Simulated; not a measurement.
# Li3Bi with random displacements of 0.06 Å: unfolded bands

Aim: the bands of Li3Bi with random displacements of 0.06 Å unfolded onto the small cell's zone, to see what atomic motion does to them. Spin–orbit coupling is left out of the bands unless a step names it.

Program: an electronic-structure code. Level of theory: DFT, r2SCAN, plane-wave PAW, default files, scalar-relativistic. Results are calculated unless marked as measured.

## 1. Set-up

The cell holds 16 atoms: 4 Bi and 12 Li. Its edges and angles: a = 6.691 Å, b = 6.691 Å, c = 6.691 Å, α = 90.0°, β = 90.0°, γ = 90.0°. It derives from Li3Bi. How the cell was made: thermal; rms displacement (Å): 0.06.

## 2. Unfolding onto the small cell

The supercell folds the bands of 4 small cells together. Projecting each state on the small cell's wave vectors undoes that and gives the initial-state part of what angle-resolved photoemission maps, without matrix elements.

The input, input.yaml:

```yaml
crystal:
  lattice:
    - [6.690992399, 0.0, 0.0]
    - [0.0, 6.690992399, 0.0]
    - [0.0, 0.0, 6.690992399]
  atoms:
    - { symbol: Bi, position: [0.9942877285, 0.996246358, 0.9959523899] }
    - { symbol: Bi, position: [0.5013822038, 0.4987130326, 0.0006548358] }
    - { symbol: Bi, position: [0.5043646517, 0.0044417617, 0.5024601499] }
    - { symbol: Bi, position: [0.9976662532, 0.4960915183, 0.4957814944] }
    - { symbol: Li, position: [0.2482197735, 0.2497339918, 0.2449662851] }
    - { symbol: Li, position: [0.7441264616, 0.7515827158, 0.2404133427] }
    - { symbol: Li, position: [0.7490833477, 0.2522046108, 0.7448985565] }
    - { symbol: Li, position: [0.2442379456, 0.7460620403, 0.7533549926] }
    - { symbol: Li, position: [0.4993278291, 0.4903206066, 0.497808211] }
    - { symbol: Li, position: [0.0052492087, 0.0050929514, 0.5032618918] }
    - { symbol: Li, position: [0.9987675074, 0.4904482641, 0.0008779482] }
    - { symbol: Li, position: [0.4990889171, 0.000397613, 0.0079849114] }
    - { symbol: Li, position: [0.7509509777, 0.7514306524, 0.7531327478] }
    - { symbol: Li, position: [0.2486716757, 0.2465604536, 0.746182427] }
    - { symbol: Li, position: [0.2539707859, 0.7526122011, 0.24746549] }
    - { symbol: Li, position: [0.7559678049, 0.2509543322, 0.2430613392] }
kpoints:
  mp_grid: { grid: [4, 4, 4] }
scf:
  occupations: { method: fermi_dirac, width: 0.02 }
  n_extra_bands: 16
hamiltonian:
  xc: r2scan
  pseudopotentials: { kind: paw }
output:
  forces: true
  stress: true
  dos:
    projected: true
    de: 0.05
    e_range: [-30, 12]
    method: { smearing: { sigma: 0.1, scheme: gaussian } }
  eigenstates:
    kpoints:
      - [0.0, 0.0, 0.0]
      - [0.0, 0.1, 0.0]
      - [0.0, 0.2, 0.0]
      - [0.0, 0.3, 0.0]
      - [0.0, 0.4, 0.0]
      - [0.0, 0.5, 0.0]
      # [... 33 more points ...]
      - [0.25, 0.0, 0.0]
      - [0.125, 0.0, 0.0]
    e_range: [-7.0, 6.0]
    unfold: { supercell_matrix: [[-1, 1, 1], [1, -1, 1], [1, 1, -1]] }
```

Launch:

```console
$ dft run input.yaml --threads 2 --pin off --max-ram 6144MiB --backend cpu --events-out ev --progress --plain --runs-dir out
```

Numbers of over 12 decimals in the logs are rounded to 6 here.

The program printed:

```text
scf.n_extra_bands = 16 over 48 filled bands (N_el = 96.0): the run solves 64 bands
Engine: dft, aarch64-unknown-linux-gnu
Pseudopotentials: kind: paw
Pseudopotential: Bi, paw, valence charge 15, recommended cutoff 500 eV (meta_gga), Bi.paw
Pseudopotential: Li, paw, valence charge 3, recommended cutoff 500 eV (meta_gga), Li.paw
Functional definition: r2SCAN
  parameter k0 = 0.174
  parameter k1 = 0.065
  parameter a1 = 4.9479
  exchange = r2scan_x(k0 = k0, k1 = k1, a1 = a1)
  correlation = r2scan_c
Crystal: 16 atoms, lattice volume = 299.552 Å³
Basis set: ecut = 500 eV, 7521 PW (Γ), exchange–correlation on 200×200×200 points (64 copies of the dense FFT grid, shifted against one another)
Bands: 64, of which v1, the nominal top of the filled ones, is band 48 counted from 1 (47 counted from 0)
Symmetry: 1 space group operations
Space group: P1 (ITA 1), of the structure as read, at distance tolerance 6.7e-5 Å
k-points: 36 of 64 (time reversal used)
Non-local potential: Bi, projectors of the file, l = 0: 2, l = 1: 2, l = 2: 2, l = 3: 2
Non-local potential: Li, projectors of the file, l = 0: 3, l = 1: 2, l = 2: 1
PAW form: soft (Blöchl's): semilocal exchange-correlation on the pseudo side does not see the compensation charge
PAW frozen core: Bi, regenerated for the run's functional (the file was generated under x = pbe(κ = 0.804, μ = 0.219515), c = pbe(β = 0.066725))
PAW one-centre angular grid: Bi, 590 points (default); XC on 160 Gauss nodes
PAW one-centre angular grid: Li, 302 points (default); XC on 327 of its mesh's 2665 points in the sphere
Initial density: superposition of atomic densities (neutral atoms: chi_scale 0, normalization atom), corrected by the library's trained network
Initial wavefunctions: pseudopotential atomic-orbital guess
Functional: x = r2scan, c = r2scan; τ floored in thin density (d = 2e-4 eV/Å³)
SCF iter   1: F=—  HF=-52115.527393 eV  |F-HF|=—  |Δ(HF+E_count)|=         —  Δρ=2.93e-3  dr2=1.79e-2  dr2_τ=1.52e-2  ethr=1.77e-3  ⟨swp⟩=9.9  Hψ=12289  notcnv=0  defer=75
preconditioner: auto → Resta (q_TF=auto, 2.257 Å⁻¹)  ε∞=3.2  [insulator: Δε(μ)=0.566 eV  Ē_g=8.181 eV  σ=0.020 eV  W_gap=1.00  n_scr=56 (ndim 8)  ℏωp=12.1 eV  f_vac=0.000  D(μ)=0.00/eV (n_scr^D=0)  ε∞_Penn≈3.2]
SCF iter   2: F=—  HF=-52115.773235 eV  |F-HF|=—  |Δ(HF+E_count)|=   2.46e-1  Δρ=1.79e-3  dr2=1.49e-2  dr2_τ=2.16e-4  ethr=1.86e-5  ⟨swp⟩=3.2  Hψ=4777  notcnv=0  defer=386
SCF iter   3: F=—  HF=-52115.779939 eV  |F-HF|=—  |Δ(HF+E_count)|=   6.70e-3  Δρ=5.37e-4  dr2=1.13e-3  dr2_τ=7.23e-5  ethr=1.55e-5  ⟨swp⟩=2.2  Hψ=2694  notcnv=0  defer=386
SCF iter   4: F=—  HF=-52115.780651 eV  |F-HF|=—  |Δ(HF+E_count)|=   7.12e-4  Δρ=1.34e-4  dr2=8.74e-5  dr2_τ=8.12e-7  ethr=1.18e-6  ⟨swp⟩=3.0  Hψ=3833  notcnv=0  defer=386
SCF iter   5: F=—  HF=-52115.780384 eV  |F-HF|=—  |Δ(HF+E_count)|=   2.67e-4  Δρ=3.32e-5  dr2=6.69e-6  dr2_τ=1.28e-7  ethr=9.11e-8  ⟨swp⟩=2.0  Hψ=2718  notcnv=0  defer=386
SCF iter   6: F=—  HF=-52115.780385 eV  |F-HF|=—  |Δ(HF+E_count)|=   1.36e-6  Δρ=7.68e-6  dr2=3.96e-7  dr2_τ=8.44e-9  ethr=6.97e-9  ⟨swp⟩=2.1  Hψ=3080  notcnv=0  defer=386
SCF iter   7: F=-52115.780385 eV  HF=-52115.780385 eV  |F-HF|=2.55e-8  |Δ(HF+E_count)|=   5.28e-8  Δρ=2.58e-6  dr2=4.22e-8  dr2_τ=8.49e-10  ethr=1.04e-10  ⟨swp⟩=13.7  Hψ=13493  notcnv=0
SCF 1 converged in 7 iterations: F = -52115.780385 eV  dr2 = 4.22e-8
  greatest PAW one-centre occupation: 0.999 electrons in one spin orbital (limit 2), on the Li atom at site 6 (counted from 0), in its partial waves of l = 0
NSCF: frozen V_eff on 41 k-points
SCF converged after 7 iterations
Free energy (F): -52115.780385 eV
Harris-Foulkes:  -52115.780385 eV  (|F-HF|=2.55e-8)
Internal energy: -52115.780385 eV  (E = F + TS)
E sigma→0 (E₀):  -52115.780385 eV
Fermi energy:    6.353804 eV
--- Per-component energies (eV) ---
  E_band       = -1615.702249
  E_kinetic    = 1477.857696
  E_local      = -8201.355579  (includes V_loc(G=0)·N_el)
  E_nonlocal   = 1834.970464
  E_hartree    = 2701.191049
  E_xc         = -686.103859
  E_vxc        = -801.979098  (∫ρ·V_xc dr)
  E_paw        = -43022.743910  (= ΣΔE_a)
  E_vpaw       = -1381.754365  (= ΣTr[D̂ρ^β])
  E_aug_tail   = -0.002306  (compensation charges beyond the density's cutoff)
  E_vtau       = 54.188537  (kinetic-family band-sum trace: ∫τ·v_τ [+ j·A + Jᵃ·Aᵃ] dr)
  E_ewald      = -6223.096129
  E_core_change = 3.502189  (= ΣΔE_core)
  E_smearing   = -0.000000  (= −TS)
  E_closure    = 0.000000  (closes the sum)
  Σ components = -52115.780385   (vs F -52115.780385, Δ=0.00e0)
--- Forces (eV/Å), atoms counted from 1 ---
  atom   1  Bi     0.17894072     0.12149498     0.04582051
  atom   2  Bi    -0.09496886    -0.02338916    -0.09269307
  atom   3  Bi    -0.14304511    -0.12382766    -0.14432379
  atom   4  Bi     0.06967000     0.13417357     0.01054444
  atom   5  Li     0.02075375    -0.03565925     0.05846227
  atom   6  Li     0.09412895    -0.03448379     0.20059206
  atom   7  Li     0.00486616    -0.02748356     0.06595668
  atom   8  Li     0.10128051     0.00864538    -0.08948804
  atom   9  Li     0.01111034     0.05726723    -0.01211931
  atom  10  Li    -0.06169399    -0.05367323    -0.04625504
  atom  11  Li     0.00984832     0.06490319    -0.01428566
  atom  12  Li     0.00841353     0.04189940    -0.10046571
  atom  13  Li    -0.05682771    -0.07339704    -0.12160137
  atom  14  Li     0.02520814     0.04371126     0.06247751
  atom  15  Li    -0.07614904    -0.04817653     0.07678270
  atom  16  Li    -0.09180303    -0.05202400     0.10067803
  max |Σ_I F_I| component: 2.67e-4 eV/Å
--- Stress (GPa, compression-positive) ---
        0.185903       0.013675       0.006574
        0.013675       0.201477      -0.046917
        0.006574      -0.046917       0.179813
  P = ⅓ Tr σ = 0.1891 GPa (1.891 kbar)
--- Band table (eV; the first three rows and the last of 36) ---
  k-point 0: bands = [... 44 lower, 3.7650, 5.9480, 5.9676, 5.9976, 6.6982, 6.7456, 6.8092, 7.5664, ... 12 higher]
  k-point 1: bands = [... 44 lower, 3.9606, 5.0255, 5.4238, 5.4310, 7.0566, 7.4242, 7.5134, 8.6654, ... 12 higher]
  k-point 2: bands = [... 44 lower, 4.5114, 4.5190, 4.6114, 4.6163, 7.9638, 8.0460, 8.8485, 8.9153, ... 12 higher]
  k-point 35: bands = [... 44 lower, 5.2998, 5.3154, 5.3454, 5.3609, 8.1125, 8.1160, 8.1280, 8.1355, ... 12 higher]
```

The job ended after 3.1 min (2 threads of Arm Neoverse V1, shared host; peak memory 1.5 GiB; 6.2 min of CPU time).

This step gave:

- free energy: -52115.7804 eV
- Fermi energy: 6.354 eV
- symmetry operations: 1
- pressure: 0.1891 GPa
- gap on the k-mesh: 0.7006 eV
- zero of energy: valence-band maximum
- share of occupied states in no projected shell: 0.0138 of the occupied states in the window

A(k,E), total over k along the path and E. Zero: valence-band maximum.

Ten even steps from '0' (0.01 eV⁻¹) to '9' (2.96 eV⁻¹), each cell a mean:
```
335500000233444342680000110400
157200000211468941430000000310
786211113100246897972001214121
855333331000022258436312343113
123200000000133211113788543100
121210000002322331344454200200
310130000332000023211110000020
100013223100000001000000000022
100001221000000012100000000002
940000000000002469631100000000
484000000000032364567652000000
027400000001311420212346200000
003651000113113200110001410000
001357554331132100020000241135
000132455212322000011000135675
000023112565331000002000027621
000001343333310000001211232234
000000000000000000000133200000
000000000000000000000000000000
000000000000000000000000000000
000000000000000000000000000000
000000000000000000000000000000
```
Columns: k along the path (Å⁻¹) from 0 to 4.21 (not evenly spaced); rows upwards: E (eV) from -6.34 to 4.92.

Peaks of A(k,E) at the labelled points: for each region the eleven nearest the zero at most, each over 6 % of that point's highest, and the highest may be left out; weight and spread sum the levels within three half widths or 0.3 eV, so near peaks share levels. Peaks of the spectral function:

| point | weight on | E (eV) | A (1/eV) | weight near the peak | rms spread of levels (eV) |
| --- | --- | --- | --- | --- | --- |
| Γ | total | -0.02 | 4.719 | 2.964 | 0.02 |
| Γ | total | 1.58 | 1.726 | 0.994 | 0 |
| Γ | total | 3.38 | 4.701 | 2.996 | 0.038 |
| X | total | -3.54 | 1.669 | 0.999 | 0.001 |
| X | total | -2.24 | 3.215 | 1.999 | 0.01 |
| X | total | 0.76 | 1.5 | 0.996 | 0.055 |
| X | total | 3.3 | 1.562 | 1.001 | 0.037 |
| U | total | -3.16 | 2.685 | 1.99 | 0.089 |
| U | total | -1.86 | 1.659 | 1.008 | 0.044 |
| U | total | 1.58 | 1.558 | 0.998 | 0.047 |
| U | total | 4.62 | 1.55 | 1.003 | 0.071 |
| K | total | -3.16 | 2.723 | 1.991 | 0.085 |
| K | total | -1.84 | 1.658 | 1.008 | 0.041 |
| K | total | 1.6 | 1.603 | 0.999 | 0.018 |
| K | total | 4.64 | 1.613 | 1.004 | 0.06 |
| L | total | -4.02 | 1.576 | 0.998 | 0.026 |
| L | total | -0.7 | 3.082 | 2.002 | 0.042 |
| L | total | 2.16 | 2.166 | 3.001 | 0.217 |
| L | total | 2.58 | 3.309 | 3.001 | 0.217 |
| W | total | -3 | 3.418 | 2.982 | 0.2 |
| W | total | -2.62 | 2.203 | 2.997 | 0.204 |
| W | total | 2.88 | 1.694 | 1 | 0.033 |
| W | total | 3.68 | 1.707 | 1 | 0.025 |

Edge weights, by row:

| state (among the solved points) | E (eV) | k1 | k2 | k3 | weight |
| --- | --- | --- | --- | --- | --- |
| valence top | 0 | 0 | 0 | 0 | 0.995 |
| conduction bottom | 0.701 | 0.5 | 0 | 0.5 | 0.545 |
| conduction bottom | 0.701 | 0 | 0.5 | 0.5 | 0.425 |
| conduction bottom | 0.701 | 0.5 | 0.5 | 0 | 0.022 |

The DOS has structure finer than the step of the table below, so its rows give means over 2 eV, whole bins alone (the curve runs from -24.3 to 4.68 eV). Peaks (eV: height): total -22.4: 179; Bi 6p -3.3: 9.85, -2.2: 8.24, -1.8: 8.47, -0.9: 8.56; Bi 6s -10.5: 17.3; Li 2s -3.3: 4.34, 1.8: 4.26, 2.4: 5.05, 3.9: 5.62; Li 2p* 2.6: 5.64, 3.1: 4.39, 3.4: 5.45, 3.8: 8.76.

* holds the states left over by the projection beside any projected weight of its own. The DOS by E, zero at the valence-band maximum; means over each step; values in states/eV/cell:

| E (eV) | total | Bi 6p | Bi 6s | Li 2s | Li 2p* | Bi 5d |
| --- | --- | --- | --- | --- | --- | --- |
| -22 | 20.0 | 3.5e-4 | 3.1e-5 | 0.0110 | 0 | 20.0 |
| -20 | 0 | 0 | 0 | 0 | 0 | 0 |
| -18 | 0 | 0 | 0 | 0 | 0 | 0 |
| -16 | 0 | 0 | 0 | 0 | 0 | 0 |
| -14 | 0 | 0 | 0 | 0 | 0 | 0 |
| -12 | 0.159 | 3.2e-5 | 0.0985 | 0.0607 | 1.0e-4 | 0 |
| -10 | 3.84 | 0.00129 | 3.19 | 0.634 | 0.0158 | 3.9e-4 |
| -8 | 0 | 0 | 0 | 0 | 0 | 0 |
| -6 | 0 | 0 | 0 | 0 | 0 | 0 |
| -4 | 3.27 | 2.14 | 0.0649 | 1.02 | 0.0397 | 8.7e-4 |
| -2 | 6.70 | 5.52 | 0.0981 | 0.752 | 0.333 | 0.00163 |
| 0 | 2.10 | 1.86 | 0.0187 | 0.114 | 0.113 | 2.7e-4 |
| 2 | 4.34 | 0.251 | 0.293 | 2.14 | 1.65 | 0.00308 |

Sums over each group's atoms; a table of it gives point samples, which can step over narrow peaks. Table of DOS of the group by E, zero at the valence-band maximum; values in states/eV:

| E (eV) | Bi: Bi 6p | Bi: Bi 6s | Li: Li 2s | Bi: Bi 5d |
| --- | --- | --- | --- | --- |
| -12 | 0 | 0 | 0 | 0 |
| -11 | 7.8e-4 | 1.96 | 1.02 | 0 |
| -10 | 0 | 0.00379 | 1.3e-4 | 0 |
| -9 | 0 | 0 | 0 | 0 |
| -8 | 0 | 0 | 0 | 0 |
| -7 | 0 | 0 | 0 | 0 |
| -6 | 0 | 0 | 0 | 0 |
| -5 | 0 | 0 | 0 | 0 |
| -4 | 0.747 | 0.00924 | 0.482 | 1.9e-4 |
| -3 | 3.38 | 0.0896 | 1.16 | 0.00176 |
| -2 | 6.72 | 0.133 | 0.864 | 0.00193 |
| -1 | 7.05 | 0.118 | 0.413 | 0.00101 |
| 0 | 1.32 | 2.0e-4 | 0.00191 | 0 |
| 1 | 0.0128 | 0.0279 | 0.406 | 6.9e-4 |
| 2 | 0.121 | 0.205 | 1.53 | 0.00212 |
| 3 | 0.383 | 0.0968 | 1.68 | 0.00190 |
| 4 | 0.312 | 0.0194 | 3.22 | 0.00438 |

Simulated valence spectra by photon energy, shown to 13 eV, since a deeper line would dwarf them at some energies; the 100 % can be that line's tail at the edge; this run's widths, added to any smearing of the DOS itself: Gaussian 0.35 eV, Lorentzian 0.05 eV plus 0.03 an eV of depth. Intensity against binding energy, zero at the valence-band maximum; values in % of the maximum within 13 eV:

| binding energy (eV) | 21.2 eV | 100 eV | 600 eV | 1486.7 eV | 5950 eV |
| --- | --- | --- | --- | --- | --- |
| -1.0 | 0.652 | 2.67 | 1.31 | 1.45 | 0.912 |
| -0.5 | 1.31 | 3.38 | 1.80 | 1.97 | 1.38 |
| 0.0 | 15.2 | 16.4 | 11.4 | 12.1 | 10.8 |
| 0.5 | 40.1 | 39.7 | 28.6 | 30.2 | 27.6 |
| 1.0 | 84.4 | 83.2 | 59.6 | 62.4 | 57.6 |
| 1.5 | 80.5 | 80.0 | 56.3 | 58.9 | 54.2 |
| 2.0 | 95.8 | 97.4 | 67.0 | 69.7 | 64.2 |
| 2.5 | 69.0 | 73.2 | 48.3 | 50.0 | 45.8 |
| 3.0 | 62.7 | 70.5 | 43.4 | 44.4 | 40.5 |
| 3.5 | 70.5 | 81.5 | 47.6 | 48.3 | 43.9 |
| 4.0 | 18.8 | 24.6 | 13.4 | 13.7 | 11.9 |
| 4.5 | 2.66 | 6.42 | 3.26 | 3.50 | 2.50 |
| 5.0 | 1.20 | 4.99 | 2.42 | 2.67 | 1.69 |
| 5.5 | 0.763 | 4.75 | 2.25 | 2.51 | 1.50 |
| 6.0 | 0.568 | 4.79 | 2.26 | 2.53 | 1.47 |
| 6.5 | 0.471 | 4.97 | 2.36 | 2.64 | 1.53 |
| 7.0 | 0.433 | 5.26 | 2.52 | 2.82 | 1.64 |
| 7.5 | 0.440 | 5.65 | 2.77 | 3.09 | 1.84 |
| 8.0 | 0.502 | 6.17 | 3.15 | 3.49 | 2.15 |
| 8.5 | 0.657 | 6.91 | 3.76 | 4.12 | 2.70 |
| 9.0 | 1.03 | 8.16 | 4.94 | 5.33 | 3.82 |
| 9.5 | 2.17 | 11.1 | 8.13 | 8.53 | 6.97 |
| 10.0 | 9.00 | 26.1 | 26.5 | 26.9 | 25.6 |
| 10.5 | 36.8 | 85.9 | 98.0 | 98.0 | 98.0 |
| 11.0 | 17.4 | 45.5 | 44.4 | 44.4 | 43.0 |
| 11.5 | - | 16.7 | 12.1 | 12.6 | 10.4 |
| 12.0 | - | 12.8 | 7.19 | 7.82 | 5.31 |
| 12.5 | - | 12.5 | 6.20 | 6.91 | 4.11 |

Maxima picked by a test of local sharpness, so broad peaks and shoulders can be missing; peaks within 0.45 eV of a curve's cut are left out. Valence peaks, by row:

| photon energy (eV) | binding energy (eV) | height (% of the maximum within 13 eV) | main shell | its share (%) |
| --- | --- | --- | --- | --- |
| 21.2 | 10.54 | 37.78 | Bi 6s | 85.13 |
| 21.2 | 3.294 | 84.45 | Bi 6p | 86.5 |
| 21.2 | 1.794 | 100 | Bi 6p | 96.05 |
| 21.2 | 0.9438 | 88.11 | Bi 6p | 97.34 |
| 100 | 22.44 | 7227 | Bi 5d | 100 |
| 100 | 10.54 | 88.11 | Bi 6s | 77.12 |
| 100 | 3.294 | 96 | Bi 6p | 70.45 |
| 100 | 1.794 | 100 | Bi 6p | 88.93 |
| 100 | 0.9438 | 86.63 | Bi 6p | 91.67 |
| 600 | 22.44 | 2992 | Bi 5d | 100 |
| 600 | 10.54 | 100 | Bi 6s | 95.31 |
| 600 | 3.294 | 57.45 | Bi 6p | 87.99 |
| 600 | 1.794 | 69.76 | Bi 6p | 95.29 |
| 600 | 0.9438 | 62.21 | Bi 6p | 95.42 |
| 1487 | 22.44 | 3459 | Bi 5d | 100 |
| 1487 | 10.54 | 100 | Bi 6s | 95.76 |
| 1487 | 3.294 | 58.45 | Bi 6p | 90.92 |
| 1487 | 1.794 | 72.8 | Bi 6p | 95.98 |
| 1487 | 0.9438 | 65.14 | Bi 6p | 95.79 |
| 5950 | 22.44 | 1621 | Bi 5d | 100 |
| 5950 | 10.54 | 100 | Bi 6s | 98.1 |
| 5950 | 3.294 | 53.43 | Bi 6p | 92.66 |
| 5950 | 1.794 | 67.12 | Bi 6p | 96.99 |
| 5950 | 0.9438 | 60.16 | Bi 6p | 96.62 |

Sums over each group's atoms; left-over states aren't shared out by site. Site centres, by row:

| group | element | shell | occupied states | centre of occupied part (eV) | centre up to the window's top (eV) |
| --- | --- | --- | --- | --- | --- |
| Bi | Bi | 6s | 6.93 | -10.16 | -8.898 |
| Bi | Bi | 6p | 19.03 | -2.035 | -1.662 |
| Bi | Bi | 5d | 39.98 | -22.45 | -22.44 |
| Li | Li | 2s | 5.063 | -5.113 | -0.02382 |

The spectra weight each projected shell by its atomic cross section (Dirac–Hartree–Slater) and angular factor, for unpolarised light with the analyser at 45° from the beam. Broadening, on top of any smearing of the DOS itself: a Gaussian of 0.35 eV and a Lorentzian of 0.05 eV plus 0.03 times the binding energy (full widths), Fermi edge at 300 K. Curves are cut 10 eV under the photon energy, above any shell that the free atom's threshold puts out of reach, or at the lower edge of the window: 11.2 eV at 21.2 eV, 24.3 eV at 100 eV, 24.3 eV at 600 eV, 24.3 eV at 1486.7 eV and 24.3 eV at 5950 eV. A star in tables and legends marks shells that hold the states left over by the projection (1.4 % of the filled ones), a stand-in for orbitals that the files don't project on. Dipole terms alone, which is rough above 3 keV; no background, satellites or final-state effects.

Share of each shell in the spectrum's area (%), by photon energy:

| shell | 21.2 eV | 100 eV | 600 eV | 1486.7 eV | 5950 eV |
| --- | --- | --- | --- | --- | --- |
| Bi 6s | 10.6 | 0.7 | 2.3 | 2.1 | 4.2 |
| Bi 6p | 82.1 | 2.4 | 4.3 | 3.9 | 7.3 |
| Bi 5d | 0.0 | 96.3 | 93.3 | 94.0 | 88.5 |
| Li 2s | 7.1 | 0.5 | 0.1 | 0.0 | 0.0 |

Cross sections used, in Mb an electron:

| shell | 21.2 eV | 100 eV | 600 eV | 1486.7 eV | 5950 eV |
| --- | --- | --- | --- | --- | --- |
| Bi 6s | 0.44 | 0.016 | 0.0022 | 5.5e-4 | 5.3e-5 |
| Bi 6p | 1.4 | 0.019 | 0.0013 | 3.6e-4 | 3.2e-5 |
| Bi 5d | - | 0.42 | 0.013 | 0.0041 | 1.8e-4 |
| Li 2s | 0.47 | 0.018 | 1.7e-4 | 1.1e-5 | 1.3e-7 |

States with weight above 0.08 nearest the zero at Γ of the zone, within the window kept, -4.1 to 4.9 eV (levels that the program groups as degenerate share a row):

| E (eV) | weight, total |
| --- | --- |
| -0.05 | 0.99 |
| -0.03 | 0.98 |
| 0.00 | 0.99 |
| 1.57 | 0.99 |
| 3.27 | 0.24 |
| 3.29 | 0.16 |
| 3.29 | 0.10 |
| 3.37 | 0.91 |
| 3.38 | 0.83 |
| 3.40 | 0.76 |

States with weight above 0.08 nearest the zero at X of the zone, within the window kept, -4.1 to 4.9 eV (levels that the program groups as degenerate share a row):

| E (eV) | weight, total |
| --- | --- |
| -2.27 | 0.29 |
| -2.26 | 0.32 |
| -2.25 | 0.45 |
| -2.25 | 0.09 |
| -2.25 | 0.56 |
| -2.23 | 0.30 |
| 0.70 | 0.55 |
| 0.81 | 0.45 |
| 3.27 | 0.24 |
| 3.29 | 0.47 |

States with weight above 0.08 nearest the zero at U of the zone, within the window kept, -4.1 to 4.9 eV (levels that the program groups as degenerate share a row):

| E (eV) | weight, total |
| --- | --- |
| -3.27 | 0.11 |
| -3.25 | 0.88 |
| -3.07 | 0.98 |
| -1.85 | 0.94 |
| 1.57 | 0.92 |
| 4.60 | 0.78 |
| 4.76 | 0.22 |

States with weight above 0.08 nearest the zero at K of the zone, within the window kept, -4.1 to 4.9 eV (levels that the program groups as degenerate share a row):

| E (eV) | weight, total |
| --- | --- |
| -3.25 | 0.91 |
| -3.23 | 0.08 |
| -3.08 | 0.99 |
| -1.85 | 0.96 |
| 1.59 | 0.98 |
| 4.61 | 0.83 |
| 4.70 | 0.09 |

[end of part 1 of 2]

[Logs are printed without paths, hosts, clocks, repeated set-up lines and the standing remarks that a program may print on its own settings, such as how far it seeks lower states.]

[Hosts, paths, dates, database ids (printed as entryN), source tags and the programs' standing remarks are cut or masked in the printed files.]

[Maps of the electrostatic potential energy from the program leave out the sawtooth potential of an applied field or a dipole correction, so their vacuum need not be flat; work functions include it.]
